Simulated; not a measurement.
# What other settings do to the phonons of TlCl (Pm-3m), part 3 of 3

Which inputs matter for the phonons of TlCl (Pm-3m), and which break the run?

DFT LDA, scalar-relativistic, plane waves, PAW; PAW set soft_1.

So far, highest frequency on the path or at a solved wavevector (cm⁻¹): 177 in steps 3, 5 and 6.

The database entry behind the starting cell differs from later determinations by our own check (0.1 to 0.3 % short, probably kX units), so it need not match the best structure at ambient conditions.

**7. Test: Fermi-Dirac smearing 0.25 eV**

The change under test: Fermi-Dirac smearing 0.25 eV. Smearing changes how the states near the Fermi level or the gap screen a displacement. Against the base run the input also has a 2×2×2 q mesh and no typed dielectric and Born tensors.

File input.yaml:

```yaml
crystal:
  lattice:
    - [3.6940908888, 0.0, 0.0]
    - [0.0, 3.6940908888, 0.0]
    - [0.0, 0.0, 3.6940908888]
  atoms:
    - { symbol: Tl, position: [0.0, 0.0, 0.0] }
    - { symbol: Cl, position: [0.5, 0.5, 0.5] }
kpoints:
  mp_grid: { grid: [12, 12, 12] }
hamiltonian:
  xc: lda
  pseudopotentials: { kind: paw, paw: { folder: soft_1 }, xc_functional: pbe }
scf:
  occupations: { method: fermi_dirac, width: 0.25 }
output:
  eigenvalues: true
phonons:
  method: dfpt
  qmesh: [2, 2, 2]
  temperatures: { t_max: 1000, t_step: 50 }
  qpath:
    path:
      - [[0.0, 0.0, 0.0], [0.0, 0.5, 0.0], [0.5, 0.5, 0.0], [0.0, 0.0, 0.0], [0.5, 0.5, 0.5], [0.0, 0.5, 0.0]]
      - [[0.5, 0.5, 0.5], [0.5, 0.5, 0.0]]
    npoints: 10
```

The run is started by

```sh
$ dft run input.yaml --threads 4 --pin off --max-ram 10240MiB --backend cpu --events-out ev --progress --plain --runs-dir out
```

Numbers of over 12 decimals in the logs are rounded to 6 here.

What it wrote:

```text
band count auto-derived: 15 (N_el = 20.0; filled up to band 10; 14 by the electrons, moments and atoms)
[...]
Crystal: 2 atoms, lattice volume = 50.411 Å³
Basis set: ecut = 420 eV, 1021 PW (Γ), exchange–correlation on 50×50×50 points (8 copies of the dense FFT grid, shifted against one another)
Bands: 15, of which v1, the nominal top of the filled ones, is band 10 counted from 1 (9 counted from 0)
Symmetry: 48 space group operations
k-points: 84 of 1728
[...]
SCF iter   1: F=—  HF=-12194.742890 eV  |F-HF|=—  |Δ(HF+E_count)|=         —  Δρ=4.51e-2  dr2=2.01e0  ethr=3.10e-3  ⟨swp⟩=6.0  Hψ=7464  notcnv=0
[...]
SCF iter   8: F=-12194.064594 eV  HF=-12194.064594 eV  |F-HF|=7.28e-12  |Δ(HF+E_count)|=  2.91e-11  Δρ=3.53e-8  dr2=5.85e-13  ethr=1.00e-12  ⟨swp⟩=8.3  Hψ=7496  notcnv=0
SCF 1 converged in 8 iterations: F = -12194.064594 eV  dr2 = 5.85e-13
[...]
SCF iter   6: F=-12194.064594 eV  HF=-12194.064594 eV  |F-HF|=1.82e-12  |Δ(HF+E_count)|=  7.28e-12  Δρ=1.33e-7  dr2=5.32e-12  ethr=1.00e-12  ⟨swp⟩=2.0  Hψ=2146  notcnv=0
SCF 2 converged in 6 iterations: F = -12194.064594 eV  dr2 = 5.32e-12
Bands: 14, of which v1, the nominal top of the filled ones, is band 10 counted from 1 (9 counted from 0)
k-points: 196 of 1728 (irreducible under 8 space group operations, time reversal used)
[...]
SCF iter   5: F=-12194.063581 eV  HF=-12194.063581 eV  |F-HF|=1.64e-11  |Δ(HF+E_count)|=  6.22e-10  Δρ=2.49e-7  dr2=1.80e-11  ethr=1.00e-12  ⟨swp⟩=4.7  Hψ=12847  notcnv=0
SCF 3 converged in 5 iterations: F = -12194.063581 eV  dr2 = 1.80e-11
[...]
Bands: 11, of which v1, the nominal top of the filled ones, is band 10 counted from 1 (9 counted from 0)
k-points: 56 of 1728
[...]
Eigensolver: Dense (56 Hₖ)
SCF iter   1: F=—  HF=-12194.062319 eV  |F-HF|=—  |Δ(HF+E_count)|=         —  Δρ=7.48e-5  dr2=3.88e-7  ethr=1.00e-1
[...]
SCF iter   2: F=-12194.062319 eV  HF=-12194.062319 eV  |F-HF|=9.80e-8  |Δ(HF+E_count)|=   2.84e-7  Δρ=3.67e-5  dr2=9.43e-8  ethr=1.94e-9
SCF 1 converged in 2 iterations: F = -12194.062319 eV  dr2 = 9.43e-8
[...]
SCF converged after 8 iterations
Free energy (F): -12194.064594 eV
[...]
Internal energy: -12194.058133 eV  (E = F + TS)
E sigma→0 (E₀):  -12194.061363 eV
Entropy (-TS):   -0.006460 eV (-3.230 meV/atom)
Fermi energy:    7.558775 eV
[...]
--- Band table (eV; the first three rows and the last of 84) ---
  k-point 0: bands = [... 6 lower, 1.6212, 4.5496, 4.5496, 4.5496, 13.9054, 13.9054, 14.7006, 14.7006, ... 1 higher]
  k-point 1: bands = [... 6 lower, 1.5127, 4.5854, 4.5854, 4.6376, 13.3273, 13.9425, 14.5758, 14.5758, ... 1 higher]
  k-point 2: bands = [... 6 lower, 1.2367, 4.6849, 4.6849, 4.8817, 12.2006, 14.0497, 14.2411, 14.2411, ... 1 higher]
  k-point 83: bands = [... 6 lower, 4.0322, 4.0322, 4.0322, 4.4179, 8.4805, 8.4805, 8.4805, 19.8517, ... 1 higher]
[...]
ASR residual: 3.926e-5 → 0.000e0 eV/Å²; symmetrization residual: 4.888e-6 eV/Å²
  ASR residual per site (eV/Å²): 8.73e-6 3.93e-5
  Γ frequencies (cm⁻¹): 0.00 0.00 0.00 64.27 64.27 64.27
[...]
ε∞ (high-frequency dielectric tensor):
        6.328630     0.000000     0.000000
        0.000000     6.328630    -0.000000
        0.000000    -0.000000     6.328630
[...]
Born effective charges Z* (e; rows j = field, columns β = displacement):
    site 0:
         2.17206   -0.00000    0.00000
         0.00000    2.17206    0.00000
         0.00000   -0.00000    2.17206
    site 1:
        -2.17206    0.00000    0.00000
        -0.00000   -2.17206    0.00000
         0.00000    0.00000   -2.17206
  Z* charge neutrality: 1.979e-3 e pre-enforcement
[...]
optical modes at Γ without the LO–TO term, one row a degenerate level:
      ω (cm⁻¹)  modes    IR ((D/Å)²/amu)
         64.27      3            10.8087
  optical modes at Γ + LO–TO along q̂ = [1.0000, 0.0000, 0.0000]:
      ω (cm⁻¹)  modes    IR ((D/Å)²/amu)
         64.27      2             7.2058
        167.98      1             3.6029
  optical modes at Γ + LO–TO along q̂ = [0.0000, 1.0000, 0.0000]:
      ω (cm⁻¹)  modes    IR ((D/Å)²/amu)
         64.27      2             7.2058
        167.98      1             3.6029
  optical modes at Γ + LO–TO along q̂ = [0.0000, 0.0000, 1.0000]:
      ω (cm⁻¹)  modes    IR ((D/Å)²/amu)
         64.27      2             7.2058
        167.98      1             3.6029
--- Phonons (arbitrary-q DFPT): 4 irreducible q on the 2×2×2 mesh ---
[...]
interpolated dispersion: 63 rows × 6 modes
[...]
```

Wall time 53 s (4 threads of Arm Neoverse V2, shared host); peak memory 0.96 GiB; 3.4 min of CPU time.

This step gave:

```yaml
gap_on_the_k_mesh: 1.578 eV
sum_rule_residual_before_enforcement: 3.93e-5 eV/Å²
miss_of_the_charge_sum_rule: 0.001979 e
highest_frequency_on_the_path_or_at_a_solved_wavevector: 175.9 cm⁻¹
highest_optical_mode_at_the_zone_centre_no_lo_to_term: 64.27 cm⁻¹
lowest_optical_zone_centre_mode: 64.27 cm⁻¹
top_of_the_zone_centre_spectrum_with_the_field: 168.0 cm⁻¹
lowest_mode_on_the_q_mesh_acoustic_modes_at_gamma_apart: 13.04 cm⁻¹
```

Frequencies (cm⁻¹) solved at each irreducible wavevector; negative means imaginary. Frequencies by wavevector, by row:

| q in reciprocal lattice units | star | mode 1 | mode 2 | mode 3 | mode 4 | mode 5 | mode 6 |
| --- | --- | --- | --- | --- | --- | --- | --- |
| 0 0 0 | 1 | 0 | 0 | 0 | 64.3 | 64.3 | 64.3 |
| 0 0 -0.5 | 3 | 20.9 | 20.9 | 74.4 | 104.6 | 104.6 | 175.9 |
| 0 -0.5 -0.5 | 3 | 13 | 42.8 | 42.8 | 86 | 98.9 | 98.9 |
| -0.5 -0.5 -0.5 | 1 | 48.2 | 48.2 | 48.2 | 148.9 | 148.9 | 148.9 |

Without the LO-TO term. Patterns of degenerate modes are one choice out of their space. The modes at Γ (shares of kinetic energy by element, %):

| mode | frequency (cm⁻¹) | symmetry | Tl % | Cl % |
| --- | --- | --- | --- | --- |
| 1 | 0.0 | acoustic | 85 | 15 |
| 2 | 0.0 | acoustic | 85 | 15 |
| 3 | 0.0 | acoustic | 85 | 15 |
| 4 | 64.3 | T1u | 15 | 85 |
| 5 | 64.3 | T1u | 15 | 85 |
| 6 | 64.3 | T1u | 15 | 85 |

With Fermi-Dirac smearing 0.25 eV the modes at Γ move by up to 0.2 cm⁻¹.

**8. Outcome**

| Item | Value |
| --- | --- |
| highest optical mode at the zone centre (no LO-TO term), base | 64.1 cm⁻¹ |
| lowest optical zone-centre mode, base | 64.1 cm⁻¹ |
| highest optical mode at the zone centre (no LO-TO term), Gaussian smearing 0.01 eV | 64.1 cm⁻¹ |
| lowest optical zone-centre mode, Gaussian smearing 0.01 eV | 64.1 cm⁻¹ |
| highest optical mode at the zone centre (no LO-TO term), response accuracy high | 64.1 cm⁻¹ |
| lowest optical zone-centre mode, response accuracy high | 64.1 cm⁻¹ |
| highest optical mode at the zone centre (no LO-TO term), Fermi-Dirac smearing 0.25 eV | 64.3 cm⁻¹ |
| lowest optical zone-centre mode, Fermi-Dirac smearing 0.25 eV | 64.3 cm⁻¹ |

In words: With a key typed from memory the run was refused at the start: a misspelt key. With Gaussian smearing 0.01 eV the modes at Γ move by less than 0.1 cm⁻¹. The gap is many times the width, so the smearing changes the occupations by next to nothing. With response accuracy high the modes at Γ move by less than 0.1 cm⁻¹. With Fermi-Dirac smearing 0.25 eV the modes at Γ move by up to 0.2 cm⁻¹. With the field response the log warns that the k mesh is coarse for the force constants too, so the frequencies may not be converged. Spin-orbit coupling is left out, which can matter for the heavy elements here. The PAW files were made for PBE and serve the other functionals too. These are harmonic frequencies at zero temperature: anharmonic shifts, linewidths and thermal expansion are left out.

[Logs are printed without paths, hosts, clocks, repeated set-up lines and the standing remarks that a program may print on its own settings, such as how far it seeks lower states.]

[Hosts, paths, dates, database ids (printed as entryN), source tags and the programs' standing remarks are cut or masked in the printed files.]
